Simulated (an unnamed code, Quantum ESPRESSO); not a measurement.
**ErH3 (Fm-3m): faulty phonon inputs**

What do faulty inputs do to a phonon run on ErH3 (Fm-3m)?

Main program and level: Quantum ESPRESSO 7.5; DFT PBEsol, scalar-relativistic, plane waves, PseudoDojo norm-conserving, 4f in core pseudopotentials.

### Step 1. The starting structure

Symmetry: Fm-3m, No. 225, cubic system. Conventional cell: a = 5.012 Å, b = 5.012 Å, c = 5.012 Å, α = 90.00°, β = 90.00°, γ = 90.00°. Nearest to Er lie 14 H at 2.17 to 2.51 Å. Nearest to H lie 4 Er at 2.17 Å and 4 H at 2.17 Å. Nearest to H lie 8 H at 2.17 Å and 6 Er at 2.51 Å. Farther neighbours are not listed.

### Step 2. Ground state

The response is built on this ground state, so it is converged far tighter than an energy would need. Occupations are smeared.

scf.in

```
&control
   calculation = 'scf'
   prefix = 'x'
   outdir = './tmp'
   pseudo_dir = './pseudo'
   tprnfor = .true.
   tstress = .true.
/
&system
   ibrav = 2
   celldm(1) = 9.47186257
   nat = 4
   ntyp = 2
   ecutwfc = 64.0
   input_dft = 'pbesol'
   occupations = 'smearing'
   smearing = 'mv'
   degauss = 0.02
/
&electrons
   conv_thr = 1.0d-12
   mixing_beta = 0.7
   electron_maxstep = 100
/
ATOMIC_SPECIES
 Er    167.2590  Er.upf
 H       1.0080  H.upf
ATOMIC_POSITIONS crystal
 Er     0.000000000   0.000000000   0.000000000
 H      0.250000000   0.250000000   0.250000000
 H      0.750000000   0.750000000   0.750000000
 H      0.500000000   0.500000000   0.500000000
K_POINTS automatic
 12 12 12 0 0 0
```

Command:

```console
OMP_NUM_THREADS=1 mpirun -n 4 pw.x -nk 4 -in scf.in > scf.out
```

Log:

```text
[banners, grids, parts of the stress and lines that vanish by symmetry left out]
Program PWSCF v.7.5
     IMPORTANT: XC functional enforced from input :
     Exchange-correlation= PBESOL
                           (   1   4  10   8   0   0   0)
[...]
kinetic-energy cutoff     =      64.0000  Ry
     charge density cutoff     =     256.0000  Ry
     scf convergence threshold =      1.0E-12
[...]
Exchange-correlation= PBESOL
                           (   1   4  10   8   0   0   0)
[...]
48 Sym. Ops., with inversion, found
[...]
number of k points=    72  Marzari-Vanderbilt smearing, width (Ry)=  0.0200
[...]
End of self-consistent calculation
[...]
the Fermi energy is    12.1141 ev
!    total energy              =     -93.70430547 Ry
[...]
convergence has been achieved in   9 iterations
[...]
atom    1 type  1   force =     0.00000000    0.00000000    0.00000000
     atom    2 type  2   force =     0.00000000    0.00000000    0.00000000
     atom    3 type  2   force =    -0.00000000   -0.00000000    0.00000000
     atom    4 type  2   force =     0.00000000    0.00000000    0.00000000
     Total force =     0.000000     Total SCF correction =     0.000000
[...]
total   stress  (Ry/bohr**3)                   (kbar)     P=       -0.40
[...]
XML data file, charge density, pseudopotentials, collected wavefunctions

   JOB DONE.
```

Elapsed: 7.2 s, on 4 MPI ranks of Arm Neoverse V1, shared host; 28 s of CPU time.

Read from the output:

- volume per atom: 7.870 Å³
- pressure: -0.04 GPa
- gap on the k-mesh: 0 eV

The cell stands at -0.04 GPa, close enough for phonons.

### Step 3. Zone-centre response

At q = 0 one unit cell holds all displacements; symmetry groups them into irreducible representations that are solved one by one. With smeared occupations no response to a homogeneous field can be asked.

ph.in

```
phonons
&inputph
   prefix = 'x'
   outdir = './tmp'
   fildyn = 'g.dyn'
   tr2_ph = 1.0d-18
   alpha_mix(1) = 0.4
   nmix_ph = 8
/
0.000000000 0.000000000 0.000000000
```

Command:

```console
OMP_NUM_THREADS=1 mpirun -n 4 ph.x -nk 4 -in ph.in > ph.out
```

Log:

```text
[banners, grids, parts of the stress and lines that vanish by symmetry left out]
[banner, memory and clock lines left out]
Program PHONON v.7.5

     ./tmp/x.save/

     IMPORTANT: XC functional enforced from input :
     Exchange-correlation= PBESOL
                           (   1   4  10   8   0   0   0)
     Any further DFT definition will be discarded
     Please, verify this is what you really want

     G-vector sticks info

     Reading collected, re-writing distributed wavefunctions in ./tmp/

     Number and degeneracy of irreps per q-point
       N         xq(1)         xq(2)         xq(3)   N irreps
       1   0.000000000   0.000000000   0.000000000       4
        3   3   3   3

     Calculation of q =    0.0000000   0.0000000   0.0000000

     phonons

     bravais-lattice index     =            2
     lattice parameter (alat)  =       9.4719  a.u.
     unit-cell volume          =     212.4448 (a.u.)^3
     number of atoms/cell      =            4
     number of atomic types    =            2
     kinetic-energy cut-off    =      64.0000  Ry
     charge density cut-off    =     256.0000  Ry
     convergence threshold     =      1.0E-18
     beta                      =       0.4000
     number of iterations used =            8
     Exchange-correlation= PBESOL
                           (   1   4  10   8   0   0   0)

     celldm(1)=    9.47186  celldm(2)=    0.00000  celldm(3)=    0.00000
     celldm(4)=    0.00000  celldm(5)=    0.00000  celldm(6)=    0.00000

     crystal axes: (cart. coord. in units of alat)
               a(1) = ( -0.5000  0.0000  0.5000 )
               a(2) = (  0.0000  0.5000  0.5000 )
               a(3) = ( -0.5000  0.5000  0.0000 )

     reciprocal axes: (cart. coord. in units 2 pi/alat)
               b(1) = ( -1.0000 -1.0000  1.0000 )
               b(2) = (  1.0000  1.0000  1.0000 )
               b(3) = ( -1.0000  1.0000 -1.0000 )

     Atoms inside the unit cell:

     Cartesian axes

     site n.  atom      mass           positions (alat units)
        1  Er    167.2590   tau(    1) = (    0.00000    0.00000    0.00000  )
        2  H       1.0080   tau(    2) = (   -0.25000    0.25000    0.25000  )
        3  H       1.0080   tau(    3) = (   -0.75000    0.75000    0.75000  )
        4  H       1.0080   tau(    4) = (   -0.50000    0.50000    0.50000  )

     Computing dynamical matrix for
                    q = (   0.0000000   0.0000000   0.0000000 )

     49 Sym.Ops. (with q -> -q+G )

     G cutoff =  581.7696  (  14649 G-vectors)     FFT grid: ( 36, 36, 36)

     number of k points=    72  Marzari-Vanderbilt smearing, width (Ry)=  0.0200
                       cart. coord. in units 2pi/alat
        k(    1) = (   0.0000000   0.0000000   0.0000000), wk =   0.0011574
        k(    2) = (  -0.0833333   0.0833333  -0.0833333), wk =   0.0092593
        k(    3) = (  -0.1666667   0.1666667  -0.1666667), wk =   0.0092593
        [... further k-points left out ...]

     PseudoPot. # 1 for Er read from file:
     ./pseudo/Er.upf
     Pseudo is Norm-conserving + core correction, Zval = 11.0
     Using radial grid of 1906 points,  7 beta functions with:
                l(1) =   0
                l(2) =   0
                l(3) =   1
                l(4) =   1
                l(5) =   2
                l(6) =   2
                l(7) =   3

     PseudoPot. # 2 for H  read from file:
     ./pseudo/H.upf
     Pseudo is Norm-conserving, Zval =  1.0
     Using radial grid of 1180 points,  3 beta functions with:
                l(1) =   0
                l(2) =   0
                l(3) =   1

     Mode symmetry, O_h (m-3m)  point group:

     Atomic displacements:
     There are    4 irreducible representations

     Representation     1      3 modes -  To be done

     Representation     2      3 modes -  To be done

     Representation     3      3 modes -  To be done

     Representation     4      3 modes -  To be done

     Alpha used in Ewald sum =   2.6000

     Representation #   1 modes #   1   2   3

     Self-consistent Calculation
      thresh= 1.000E-02 alpha_mix =  0.400 |ddv_scf|^2 =  2.023E-08
      thresh= 1.422E-05 alpha_mix =  0.400 |ddv_scf|^2 =  3.262E-09
      thresh= 5.712E-06 alpha_mix =  0.400 |ddv_scf|^2 =  1.081E-11
      thresh= 3.287E-07 alpha_mix =  0.400 |ddv_scf|^2 =  1.769E-13
      thresh= 4.206E-08 alpha_mix =  0.400 |ddv_scf|^2 =  2.775E-14
      thresh= 1.666E-08 alpha_mix =  0.400 |ddv_scf|^2 =  3.472E-17
      thresh= 5.892E-10 alpha_mix =  0.400 |ddv_scf|^2 =  5.731E-18
      thresh= 2.394E-10 alpha_mix =  0.400 |ddv_scf|^2 =  6.080E-21

     End of self-consistent calculation

     Convergence has been achieved

     Representation #   2 modes #   4   5   6

     Self-consistent Calculation
      thresh= 1.000E-02 alpha_mix =  0.400 |ddv_scf|^2 =  9.141E-09
      thresh= 9.561E-06 alpha_mix =  0.400 |ddv_scf|^2 =  1.792E-09
      thresh= 4.233E-06 alpha_mix =  0.400 |ddv_scf|^2 =  2.378E-11
      thresh= 4.876E-07 alpha_mix =  0.400 |ddv_scf|^2 =  8.253E-13
      thresh= 9.084E-08 alpha_mix =  0.400 |ddv_scf|^2 =  2.209E-13
      thresh= 4.700E-08 alpha_mix =  0.400 |ddv_scf|^2 =  1.225E-15
[...]
End of self-consistent calculation

     Convergence has been achieved

     Representation #   3 modes #   7   8   9

     Self-consistent Calculation
[...]
End of self-consistent calculation

     Convergence has been achieved

     Representation #   4 modes #  10  11  12

     Self-consistent Calculation
[...]
thresh= 3.172E-05 alpha_mix =  0.400 |ddv_scf|^2 =  1.339E-09
      thresh= 3.659E-06 alpha_mix =  0.400 |ddv_scf|^2 =  9.364E-12
      thresh= 3.060E-07 alpha_mix =  0.400 |ddv_scf|^2 =  2.001E-12
      thresh= 1.415E-07 alpha_mix =  0.400 |ddv_scf|^2 =  2.284E-14
      thresh= 1.511E-08 alpha_mix =  0.400 |ddv_scf|^2 =  3.767E-16
      thresh= 1.941E-09 alpha_mix =  0.400 |ddv_scf|^2 =  5.538E-17
      thresh= 7.441E-10 alpha_mix =  0.400 |ddv_scf|^2 =  1.305E-19

     End of self-consistent calculation

     Convergence has been achieved

     Number of q in the star =    1
     List of q in the star:
          1   0.000000000   0.000000000   0.000000000

     Diagonalizing the dynamical matrix

     q = (    0.000000000   0.000000000   0.000000000 )

 **************************************************************************
     freq (    1) =      -3.993837 [THz] =    -133.220047 [cm-1]
     freq (    2) =      -3.993837 [THz] =    -133.220047 [cm-1]
     freq (    3) =      -3.993837 [THz] =    -133.220047 [cm-1]
     freq (    4) =      -0.164868 [THz] =      -5.499392 [cm-1]
     freq (    5) =      -0.164868 [THz] =      -5.499392 [cm-1]
     freq (    6) =      -0.164868 [THz] =      -5.499392 [cm-1]
     freq (    7) =      33.004132 [THz] =    1100.899333 [cm-1]
     freq (    8) =      33.004132 [THz] =    1100.899333 [cm-1]
     freq (    9) =      33.004132 [THz] =    1100.899333 [cm-1]
     freq (   10) =      33.183858 [THz] =    1106.894373 [cm-1]
     freq (   11) =      33.183858 [THz] =    1106.894373 [cm-1]
     freq (   12) =      33.183858 [THz] =    1106.894373 [cm-1]
 **************************************************************************

     Mode symmetry, O_h (m-3m)  point group:

     freq (   1-   3) =       -133.2  [cm-1]   --> T_1u G_15  G_4- I
     freq (   4-   6) =         -5.5  [cm-1]   --> T_1u G_15  G_4- I
     freq (   7-   9) =       1100.9  [cm-1]   --> T_2g G_25' G_5+ R
     freq (  10-  12) =       1106.9  [cm-1]   --> T_1u G_15  G_4- I
```

Wall time 3 min (4 MPI ranks).

Read from the output:

* largest acoustic frequency at the zone centre before the sum rule: -5.5 cm⁻¹
* highest optical zone-centre mode (no LO-TO term): 1107 cm⁻¹
* lowest optical zone-centre mode: -133.2 cm⁻¹

The acoustic modes at Γ come out as far as 5.5 cm⁻¹ from zero, where they should vanish, a small numerical error. The lowest optical mode is imaginary, 133i cm⁻¹, an instability at this level and on this k mesh.

### Step 4. Ground state: a wrong count of atoms

scf.in: that of step 2 with these lines changed.

```diff
@@ -11,3 +11,3 @@
    celldm(1) = 9.47186257
-   nat = 4
+   nat = 5
    ntyp = 2
@@ -20,5 +20,5 @@
 &electrons
-   conv_thr = 1.0d-12
+   conv_thr = 1.0d-10
    mixing_beta = 0.7
-   electron_maxstep = 100
+   electron_maxstep = 60
 /
```

Command:

```console
OMP_NUM_THREADS=1 mpirun -n 4 pw.x -nk 4 -in scf.in > scf.out
```

Log:

```text
[banner, memory and clock lines left out]
Program PWSCF v.7.5

 %%%%%%%%%%%%%%%%%%%%%%%%%%%%%%%%%%%%%%%%%%%%%%%%%%%%%%%%%%%%%%%%%%%%%%%%%%%%%%
     Error in routine read_cards (5):
     wrong number of columns in ATOMIC_POSITIONS
 %%%%%%%%%%%%%%%%%%%%%%%%%%%%%%%%%%%%%%%%%%%%%%%%%%%%%%%%%%%%%%%%%%%%%%%%%%%%%%

     stopping ...
[abort message of the MPI launcher left out]
[abort message of the MPI launcher left out]
```

Wall time 0.5 s (4 MPI ranks).

The program refused the input: “Error in routine read_cards (5): wrong number of columns in ATOMIC_POSITIONS”.

The fault: a wrong count of atoms.

The count has to match the list of positions.

### Step 5. Outcome

| Item | Value |
| --- | --- |
| A wrong count of atoms (pw.x) | refused: Error in routine read_cards (5): wrong number of columns in ATOMIC_POSITIONS |

**Reading.** An error message ends the chain for a wrong count of atoms.

[Host names and launcher messages were left out of these logs when they were recorded.]

[Logs are printed without paths, hosts, clocks, repeated set-up lines and the standing remarks that a program may print on its own settings, such as how far it seeks lower states.]

[Hosts, paths, dates, database ids (printed as entryN), source tags and the programs' standing remarks are cut or masked in the printed files.]
